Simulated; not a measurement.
# Mg_i (void) in SnO2 (P4_2/mnm), charge +2

Wanted: the geometry of Mg_i (void) at charge +2 in SnO2 (P4_2/mnm), and the states that it brings. We take a cell of 72 host atoms with 1 Mg put in.

Method: plane-wave PAW DFT, r2SCAN; relaxation and single points of a defect supercell at fixed charge in a uniform background.

## (1) The structure

The cell holds 73 atoms: 24 Sn, 48 O and 1 Mg. Its edges and angles: a = 9.516 Å, b = 9.516 Å, c = 9.602 Å, α = 90.0°, β = 90.0°, γ = 90.0°. It derives from SnO2 (space group P4_2/mnm). Nearest the centre at fractional (0.000, 0.250, 0.750): Mg73 at 0.00 Å, O17 at 1.90 Å, O15 at 1.90 Å, O54 at 1.90 Å, O52 at 1.90 Å, Sn32 at 2.51 Å, Sn14 at 2.51 Å, Sn49 at 2.51 Å. The cell carries charge +2.

As a file:

```xyz
73
Lattice="9.5155 0.0000 0.0000 0.0000 9.5155 0.0000 0.0000 0.0000 9.6020" Properties=species:S:1:pos:R:3 pbc="T T T"
Sn    2.3789    2.3789    1.6003
Sn    0.0000    0.0000    0.0000
O     0.9233    3.8345    1.6003
O     3.8345    0.9233    1.6003
O     1.4556    1.4556    0.0000
O     3.3022    3.3022    0.0000
Sn    2.3789    2.3789    4.8010
Sn    0.0000    0.0000    3.2007
O     0.9233    3.8345    4.8010
O     3.8345    0.9233    4.8010
O     1.4556    1.4556    3.2007
O     3.3022    3.3022    3.2007
Sn    2.3789    2.3789    8.0017
Sn    0.0000    0.0000    6.4014
O     0.9233    3.8345    8.0017
O     3.8345    0.9233    8.0017
O     1.4556    1.4556    6.4014
O     3.3022    3.3022    6.4014
Sn    2.3789    7.1366    1.6003
Sn    0.0000    4.7578    0.0000
O     0.9233    8.5922    1.6003
O     3.8345    5.6810    1.6003
O     1.4556    6.2134    0.0000
O     3.3022    8.0599    0.0000
Sn    2.3789    7.1366    4.8010
Sn    0.0000    4.7578    3.2007
O     0.9233    8.5922    4.8010
O     3.8345    5.6810    4.8010
O     1.4556    6.2134    3.2007
O     3.3022    8.0599    3.2007
Sn    2.3789    7.1366    8.0017
Sn    0.0000    4.7578    6.4014
O     0.9233    8.5922    8.0017
O     3.8345    5.6810    8.0017
O     1.4556    6.2134    6.4014
O     3.3022    8.0599    6.4014
Sn    7.1366    2.3789    1.6003
Sn    4.7578    0.0000    0.0000
O     5.6810    3.8345    1.6003
O     8.5922    0.9233    1.6003
O     6.2134    1.4556    0.0000
O     8.0599    3.3022    0.0000
Sn    7.1366    2.3789    4.8010
Sn    4.7578    0.0000    3.2007
O     5.6810    3.8345    4.8010
O     8.5922    0.9233    4.8010
O     6.2134    1.4556    3.2007
O     8.0599    3.3022    3.2007
Sn    7.1366    2.3789    8.0017
Sn    4.7578    0.0000    6.4014
O     5.6810    3.8345    8.0017
O     8.5922    0.9233    8.0017
O     6.2134    1.4556    6.4014
O     8.0599    3.3022    6.4014
Sn    7.1366    7.1366    1.6003
Sn    4.7578    4.7578    0.0000
O     5.6810    8.5922    1.6003
O     8.5922    5.6810    1.6003
O     6.2134    6.2134    0.0000
O     8.0599    8.0599    0.0000
Sn    7.1366    7.1366    4.8010
Sn    4.7578    4.7578    3.2007
O     5.6810    8.5922    4.8010
O     8.5922    5.6810    4.8010
O     6.2134    6.2134    3.2007
O     8.0599    8.0599    3.2007
Sn    7.1366    7.1366    8.0017
Sn    4.7578    4.7578    6.4014
O     5.6810    8.5922    8.0017
O     8.5922    5.6810    8.0017
O     6.2134    6.2134    6.4014
O     8.0599    8.0599    6.4014
Mg    0.0000    2.3789    7.2015
```

Screening for the image-charge correction: ε∞ = (4.60, 4.60, 4.91), ε0 = (13.48, 13.48, 10.42), from a response run on this crystal (DFPT, PBEsol) at that run's own cell.

The cell's shortest repeat is 9.5 Å.

## (2) Geometry, r2SCAN

Each atom starts 0.05 Å or so off its site in a random direction: a symmetric start keeps its symmetry, and would miss off-centre moves and Jahn–Teller distortions. Forces are taken at one point at (¼, ¼, ¼). The cell holds 2 electrons fewer than the neutral one, with a uniform background that keeps it neutral on the whole.

File qp2.relax/input.yaml:

```yaml
crystal:
  lattice:
    - [4.75775154, 0.0, 0.0]
    - [0.0, 4.75775154, 0.0]
    - [0.0, 0.0, 3.20068146]
  atoms:
    - { symbol: Sn, position: [0.5, 0.5, 0.5] }
    - { symbol: Sn, position: [0.0, 0.0, 0.0] }
    - { symbol: O, position: [0.19405723, 0.80594277, 0.5] }
    - { symbol: O, position: [0.80594277, 0.19405723, 0.5] }
    - { symbol: O, position: [0.30594277, 0.30594277, 0.0] }
    - { symbol: O, position: [0.69405723, 0.69405723, 0.0] }
  supercell: [2, 2, 3]
  defects: [{ interstitial: { symbol: Mg, position: [0.0, 0.25, 0.75] } }]
total_charge: 2
basis:
  ecutwfc: 500
  xc_grid: 2
hamiltonian:
  xc: r2scan
  pseudopotentials: { kind: paw, paw: { folder: soft_1 } }
kpoints:
  mp_grid: { grid: [1, 1, 1], shift: [0.25, 0.25, 0.25] }
scf:
  occupations: { method: fixed }
  max_iter: 60
output:
  forces: true
  charged_corrections: { epsilon: [4.6, 4.6, 4.91], static_epsilon: [13.48, 13.48, 10.42] }
relax:
  f_tol: 0.02
  max_steps: 80
  random_displacement: { amplitude: 0.05, seed: 1596 }
checkpoint:
  write: "../qp2.relax.run"
  compress: false
  write_wavefunctions: true
  write_every: 100000
```

Run with:

```console
dft run input.yaml --threads 4 --pin off --max-ram 15073MiB --backend cpu --events-out ev --progress --plain --runs-dir out
```

Numbers of over 12 decimals in the logs are rounded to 6 here.

Output:

```text
[... repeated set-up lines and file paths are left out, and long positions are rounded to six places ...]
Engine: dft, aarch64-unknown-linux-gnu
Pseudopotentials: kind: paw
Pseudopotential: Sn, paw, valence charge 14, recommended cutoff 500 eV (meta_gga), soft_1/Sn.paw
Pseudopotential: O, paw, valence charge 6, recommended cutoff 500 eV (meta_gga), soft_1/O.paw
Pseudopotential: Mg, paw, valence charge 10, recommended cutoff 500 eV (meta_gga), soft_1/Mg.paw
Functional definition: r2SCAN
  parameter k0 = 0.174
  parameter k1 = 0.065
  parameter a1 = 4.9479
  exchange = r2scan_x(k0 = k0, k1 = k1, a1 = a1)
  correlation = r2scan_c
Crystal: 73 atoms, lattice volume = 869.415 Å³
Basis set: ecut = 500 eV, 22119 PW (Γ), exchange–correlation on 144×144×144 points (8 copies of the dense FFT grid, shifted against one another)
Bands: 389, of which v1, the nominal top of the filled ones, is band 316 counted from 1 (315 counted from 0)
Symmetry: 1 space group operations
k-points: 1
Non-local potential: Sn, projectors of the file, l = 0: 2, l = 1: 2, l = 2: 2, l = 3: 1
Non-local potential: O, projectors of the file, l = 0: 2, l = 1: 2, l = 2: 1
Non-local potential: Mg, projectors of the file, l = 0: 3, l = 1: 2, l = 2: 1
PAW form: soft (Blöchl's): semilocal exchange-correlation on the pseudo side does not see the compensation charge
PAW frozen core: Sn, regenerated for the run's functional (the file was generated under x = pbe(κ = 0.804, μ = 0.219515), c = pbe(β = 0.066725))
PAW frozen core: O, regenerated for the run's functional (the file was generated under x = pbe(κ = 0.804, μ = 0.219515), c = pbe(β = 0.066725))
PAW frozen core: Mg, regenerated for the run's functional (the file was generated under x = pbe(κ = 0.804, μ = 0.219515), c = pbe(β = 0.066725))
PAW one-centre angular grid: Sn, 590 points (default); XC on 160 Gauss nodes
PAW one-centre angular grid: O, 302 points (default); XC on 160 Gauss nodes
PAW one-centre angular grid: Mg, 302 points (default); XC on 224 Gauss nodes
Initial density: superposition of atomic densities (chi_scale 0.1, normalization cell, long waves kept (reshape's long-wave potential 0.43 eV rms))
Initial wavefunctions: pseudopotential atomic-orbital guess
Functional: x = r2scan, c = r2scan; τ floored in thin density (d = 2e-4 eV/Å³)
SCF iter   1: F=—  HF=-174181.318634 eV  |F-HF|=—  |Δ(HF+E_count)|=         —  Δρ=8.80e-2  dr2=5.43e1  dr2_τ=6.24e0  ethr=3.10e-3  ⟨swp⟩=4.0  Hψ=1293  notcnv=0  defer=69
preconditioner: auto → Resta (q_TF=auto, 2.587 Å⁻¹)  ε∞=3.2  [insulator: Δε(μ)=2.407 eV  Ē_g=21.094 eV  n_scr=250 (ndim 8)  ℏωp=31.5 eV  f_vac=0.000  ε∞_Penn≈3.2]
SCF iter   2: F=—  HF=-174174.313347 eV  |F-HF|=—  |Δ(HF+E_count)|=    7.01e0  Δρ=4.24e-2  dr2=9.22e0  dr2_τ=8.16e-1  ethr=3.10e-3  ⟨swp⟩=2.0  Hψ=742  notcnv=0  defer=69
SCF iter   3: F=—  HF=-174175.590232 eV  |F-HF|=—  |Δ(HF+E_count)|=    1.28e0  Δρ=1.37e-2  dr2=1.39e0  dr2_τ=1.07e-1  ethr=1.46e-3  ⟨swp⟩=3.0  Hψ=641  notcnv=0  defer=70
SCF iter   4: F=—  HF=-174175.647549 eV  |F-HF|=—  |Δ(HF+E_count)|=   5.73e-2  Δρ=3.27e-3  dr2=5.08e-2  dr2_τ=8.09e-3  ethr=2.20e-4  ⟨swp⟩=3.0  Hψ=740  notcnv=0  defer=71
SCF iter   5: F=—  HF=-174175.665425 eV  |F-HF|=—  |Δ(HF+E_count)|=   1.79e-2  Δρ=1.04e-3  dr2=6.27e-3  dr2_τ=9.18e-4  ethr=8.04e-6  ⟨swp⟩=3.0  Hψ=491  notcnv=0  defer=71
SCF iter   6: F=—  HF=-174175.667267 eV  |F-HF|=—  |Δ(HF+E_count)|=   1.84e-3  Δρ=4.12e-4  dr2=9.83e-4  dr2_τ=1.19e-4  ethr=9.92e-7  ⟨swp⟩=2.0  Hψ=634  notcnv=0  defer=71
SCF iter   7: F=—  HF=-174175.667439 eV  |F-HF|=—  |Δ(HF+E_count)|=   1.73e-4  Δρ=1.13e-4  dr2=8.33e-5  dr2_τ=9.19e-6  ethr=1.56e-7  ⟨swp⟩=2.0  Hψ=487  notcnv=0  defer=71
SCF iter   8: F=-174175.667442 eV  HF=-174175.667445 eV  |F-HF|=3.36e-6  |Δ(HF+E_count)|=   5.81e-6  Δρ=3.67e-5  dr2=8.98e-6  dr2_τ=1.38e-6  ethr=1.58e-9  ⟨swp⟩=5.0  Hψ=1400  notcnv=0
SCF 1 converged in 8 iterations: F = -174175.667442 eV  dr2 = 8.98e-6
  greatest PAW one-centre occupation: 1.000 electrons in one spin orbital (limit 2), on the Mg atom at site 72 (counted from 0), in its partial waves of l = 0
relax step   1: F+E_penalty+E_count = -174175.66744168 eV  Δ(F+E_penalty+E_count) = +0.000e0 eV  max|allowed force component| = 7.496e0 eV/Å  Δτ_max = 0.0000 Å  (8 SCF iters, dr2 threshold 1.00e-5 eV, accepted)
[... the SCF cycles and remarks between the steps are left out from here to the last step ...]
relax step   2: F+E_penalty+E_count = -174180.17278780 eV  Δ(F+E_penalty+E_count) = -4.505e0 eV  max|allowed force component| = 1.346e0 eV/Å  Δτ_max = 0.1949 Å  (7 SCF iters, dr2 threshold 1.00e-4 eV, accepted)
relax step   3: F+E_penalty+E_count = -174180.65805404 eV  Δ(F+E_penalty+E_count) = -4.853e-1 eV  max|allowed force component| = 3.779e-1 eV/Å  Δτ_max = 0.2000 Å  (6 SCF iters, dr2 threshold 1.00e-4 eV, accepted)
relax step   4: F+E_penalty+E_count = -174180.85037837 eV  Δ(F+E_penalty+E_count) = -1.923e-1 eV  max|allowed force component| = 6.009e-1 eV/Å  Δτ_max = 0.2000 Å  (7 SCF iters, dr2 threshold 8.93e-6 eV, accepted)
relax step   5: F+E_penalty+E_count = -174180.97425937 eV  Δ(F+E_penalty+E_count) = -1.239e-1 eV  max|allowed force component| = 4.270e-1 eV/Å  Δτ_max = 0.2000 Å  (6 SCF iters, dr2 threshold 2.85e-5 eV, accepted)
relax step   6: F+E_penalty+E_count = -174181.04105380 eV  Δ(F+E_penalty+E_count) = -6.679e-2 eV  max|allowed force component| = 2.531e-2 eV/Å  Δτ_max = 0.1818 Å  (6 SCF iters, dr2 threshold 9.20e-5 eV, accepted)
relax step   7: F+E_penalty+E_count = -174181.04106248 eV  Δ(F+E_penalty+E_count) = -8.672e-6 eV  max|allowed force component| = 2.275e-2 eV/Å  Δτ_max = 0.0000 Å  (5 SCF iters, accepted)
SCF iter   1: F=—  HF=-174181.039809 eV  |F-HF|=—  |Δ(HF+E_count)|=         —  Δρ=4.37e-4  dr2=8.46e-4  dr2_τ=3.80e-3  ethr=1.51e-6  ⟨swp⟩=4.0  Hψ=869  notcnv=0  defer=71
SCF iter   2: F=—  HF=-174181.040203 eV  |F-HF|=—  |Δ(HF+E_count)|=   3.94e-4  Δρ=2.17e-4  dr2=2.00e-4  dr2_τ=1.66e-5  ethr=1.34e-7  ⟨swp⟩=2.0  Hψ=732  notcnv=0  defer=71
SCF iter   3: F=—  HF=-174181.040265 eV  |F-HF|=—  |Δ(HF+E_count)|=   6.19e-5  Δρ=6.59e-5  dr2=2.83e-5  dr2_τ=3.85e-6  ethr=3.17e-8  ⟨swp⟩=2.0  Hψ=622  notcnv=0  defer=69
SCF iter   4: F=—  HF=-174181.041367 eV  |F-HF|=—  |Δ(HF+E_count)|=   1.10e-3  Δρ=2.75e-5  dr2=4.47e-6  dr2_τ=6.61e-7  ethr=4.49e-9  ⟨swp⟩=2.0  Hψ=636  notcnv=0  defer=69
SCF iter   5: F=—  HF=-174181.041367 eV  |F-HF|=—  |Δ(HF+E_count)|=   1.90e-7  Δρ=5.96e-6  dr2=2.28e-7  dr2_τ=1.88e-8  ethr=7.07e-10  ⟨swp⟩=2.0  Hψ=636  notcnv=0  defer=69
SCF iter   6: F=-174181.041367 eV  HF=-174181.041368 eV  |F-HF|=1.50e-8  |Δ(HF+E_count)|=   1.01e-7  Δρ=2.54e-6  dr2=4.27e-8  dr2_τ=5.12e-9  ethr=1.58e-11  ⟨swp⟩=4.0  Hψ=1337  notcnv=0
SCF 8 converged in 6 iterations: F = -174181.041367 eV  dr2 = 4.27e-8
relax step   8: F+E_penalty+E_count = -174181.04136750 eV  Δ(F+E_penalty+E_count) = -3.050e-4 eV  max|allowed force component| = 3.238e-3 eV/Å  Δτ_max = 0.0096 Å  (6 SCF iters, accepted)
NSCF: frozen V_eff on 1 k-points
the band table was solved once a step of the walk had ended and its energy, with any forces and stress, was formed, with the checks that follow a solve (1665 applications of the Hamiltonian). They found nothing against the state; [...]
iter 1 solved again at ethr=6.78e-12 eV; its pass at ethr=3.10e-3 eV (dr2=4.28e-8 eV) is discarded
SCF iter   1: F=—  HF=-174181.041368 eV  |F-HF|=—  |Δ(HF+E_count)|=         —  Δρ=2.54e-6  dr2=4.26e-8  dr2_τ=5.11e-9  ethr=6.78e-12  ⟨swp⟩=1.0  Hψ=1082  notcnv=0
SCF iter   2: F=-174181.041368 eV  HF=-174181.041368 eV  |F-HF|=3.38e-9  |Δ(HF+E_count)|=  2.62e-10  Δρ=9.33e-7  dr2=6.16e-9  dr2_τ=1.11e-9  ethr=6.75e-12  ⟨swp⟩=4.0  Hψ=1098  notcnv=0
SCF 9 converged in 2 iterations: F = -174181.041368 eV  dr2 = 6.16e-9
NSCF: frozen V_eff on 1 k-points
the band table was solved once a step of the walk had ended and its energy, with any forces and stress, was formed, with the checks that follow a solve (1225 applications of the Hamiltonian). They found nothing against the state; [...]
SCF converged after 2 iterations
Free energy (F): -174181.041368 eV
Harris-Foulkes:  -174181.041368 eV  (|F-HF|=3.38e-9)
Internal energy: -174181.041368 eV  (E = F + TS)
E sigma→0 (E₀):  -174181.041368 eV
Fermi energy:    8.952027 eV
--- Per-component energies (eV) ---
  E_band       = -2134.116978
  E_kinetic    = 12309.795000
  E_local      = -39517.226229  (includes V_loc(G=0)·N_el)
  E_nonlocal   = 6164.636655
  E_hartree    = 17902.601215
  E_xc         = -6165.777531
  E_vxc        = -6926.037034  (∫ρ·V_xc dr)
  E_paw        = -113823.842992  (= ΣΔE_a)
  E_vpaw       = -10404.371560  (= ΣTr[D̂ρ^β])
  E_aug_tail   = 0.015044  (compensation charges beyond the density's cutoff)
  E_vtau       = 433.868315  (kinetic-family band-sum trace: ∫τ·v_τ [+ j·A + Jᵃ·Aᵃ] dr)
  E_ewald      = -51067.330856
  E_core_change = 16.088327  (= ΣΔE_core)
  E_smearing   = -0.000000  (= −TS)
  E_closure    = 0.000000  (closes the sum)
  E_deformation_potential = 35.875217  (in the stress; not in F)
  Σ components = -174181.041368   (vs F -174181.041368, Δ=0.00e0)
--- Forces (eV/Å), atoms counted from 1 ---
  atom   1  Sn    -0.00006816    -0.00004368     0.00005166
  atom   2  Sn    -0.00024953    -0.00066816    -0.00043614
  [... 10 atoms left out ...]
  atom  13  Sn    -0.00105941    -0.00027055    -0.00055726
  atom  14  Sn    -0.00025098     0.00072170    -0.00021094
  atom  15  O      0.00235636     0.00323831     0.00091983
  [... 1 atom left out ...]
  atom  17  O     -0.00014345     0.00047139     0.00090499
  [... 14 atoms left out ...]
  atom  32  Sn     0.00026611    -0.00110024    -0.00011515
  [... 9 atoms left out ...]
  atom  42  O      0.00109511    -0.00029530    -0.00015384
  [... 6 atoms left out ...]
  atom  49  Sn     0.00073171     0.00001001    -0.00002964
  [... 2 atoms left out ...]
  atom  52  O     -0.00209582    -0.00272882     0.00047567
  [... 1 atom left out ...]
  atom  54  O      0.00079273    -0.00082597     0.00120455
  [... 18 atoms left out ...]
  atom  73  Mg     0.00032287    -0.00014963     0.00106113
  max |Σ_I F_I| component: 7.58e-4 eV/Å
--- Charged-cell corrections in eV (Makov–Payne, q = +2.000 e, ε = [13.480, 13.480, 10.420]) ---
  F (periodic)     = -174181.041368  (uncorrected; the corrections below are reported, never added to it)
  E_corr1          = +0.687518  (monopole, q²α_M/2ε̄L, of the cell on which ε is isotropic)
  F Makov-Payne    = -174180.353850  (F + E_corr1; no measured alignment; for a localised charge, not one spread in a band: unchecked)
  no potential alignment in this run, which stands beside a crystal: run the host's input off dft write-host-input, and read the two finished runs by dft place-levels (neither reads a slab, a wire or a sheet, whose cell leaves a vacuum)
--- Band table (eV) ---
  k-point 0: bands = ["-66.4472", "-31.6423", "-31.5535", "-31.5463", [... 381 left out ...] "21.0671", "21.0893", "21.1666", "21.1727"]
--- Relaxed structure (8 steps of the walk, 8 accepted, 0 SCFs on fresh bases) ---
  F+E_penalty+E_count = -174181.04136750 eV   max|allowed force component| = 3.238e-3 eV/Å
  atoms:
    - { symbol: Sn, position: [0.245585, 0.249649, 0.166090] }
    - { symbol: Sn, position: [0.001017, -0.010923, 0.002347] }
    [... 10 atoms left out ...]
    - { symbol: Sn, position: [0.280097, 0.257820, 0.833182] }
    - { symbol: Sn, position: [0.001009, -0.010976, 0.663977] }
    - { symbol: O, position: [0.110462, 0.416154, 0.833155] }
    [... 1 atom left out ...]
    - { symbol: O, position: [0.140869, 0.165701, 0.682213] }
    [... 14 atoms left out ...]
    - { symbol: Sn, position: [-0.000751, 0.510528, 0.663990] }
    [... 9 atoms left out ...]
    - { symbol: O, position: [0.859403, 0.333841, -0.015894] }
    [... 6 atoms left out ...]
    - { symbol: Sn, position: [0.720176, 0.241740, 0.833168] }
    [... 2 atoms left out ...]
    - { symbol: O, position: [0.889808, 0.083399, 0.833151] }
    [... 1 atom left out ...]
    - { symbol: O, position: [0.859358, 0.333868, 0.682134] }
    [... 18 atoms left out ...]
    - { symbol: Mg, position: [0.000133, 0.249779, 0.833095] }
```

Run time: 4.4 min. Hardware: 4 threads of Arm Neoverse V1, shared host; peak memory 2.8 GiB.

Step by step:

| step | energy less that of the first step (eV) | largest force component (eV/Å) |
| --- | --- | --- |
| 1 | 0.0000 | 7.4959 |
| 2 | -4.5053 | 1.3459 |
| 3 | -4.9906 | 0.3779 |
| 4 | -5.1829 | 0.6009 |
| 5 | -5.3068 | 0.4270 |
| 6 | -5.3736 | 0.0253 |
| 7 | -5.3736 | 0.0227 |
| 8 | -5.3739 | 0.0032 |

The atoms that moved most (Å, from the sites as typed, ahead of the random displacement, the mean shift of all atoms taken out):

| atom | dx | dy | dz | length |
| --- | --- | --- | --- | --- |
| Mg73 | 0.000 | 0.000 | 0.788 | 0.788 |
| Sn49 | -0.285 | -0.077 | -0.011 | 0.295 |
| Sn13 | 0.285 | 0.077 | -0.011 | 0.295 |
| O42 | 0.116 | -0.123 | -0.162 | 0.235 |
| O5 | -0.116 | 0.123 | -0.161 | 0.234 |
| O17 | -0.116 | 0.123 | 0.140 | 0.220 |
| O54 | 0.116 | -0.123 | 0.139 | 0.219 |
| O52 | -0.127 | -0.128 | -0.011 | 0.180 |

The largest force component ends at 0.0032 eV/Å, within the tolerance of 0.02 eV/Å. The energy fell by 5.37 eV, counted from the randomly displaced start.

Neighbours of Mg73 at the end:

| atom | distance (Å) |
| --- | --- |
| O15 | 1.900 |
| O52 | 1.900 |
| O17 | 2.129 |
| O42 | 2.130 |
| O54 | 2.130 |
| O5 | 2.131 |
| Sn49 | 2.665 |
| Sn13 | 2.665 |

(Part 1 of 2 ends here.)

[Logs are printed without paths, hosts, clocks, repeated set-up lines and the standing remarks that a program may print on its own settings, such as how far it seeks lower states.]

[Hosts, paths, dates, database ids (printed as entryN), source tags and the programs' standing remarks are cut or masked in the printed files.]

[A defect's name tells the site on which it was built; relaxed atoms can leave that site.]

[For some hosts the program warned that the k-mesh of the response run may be too coarse for force constants and the static dielectric constant; such warnings are not shown here.]
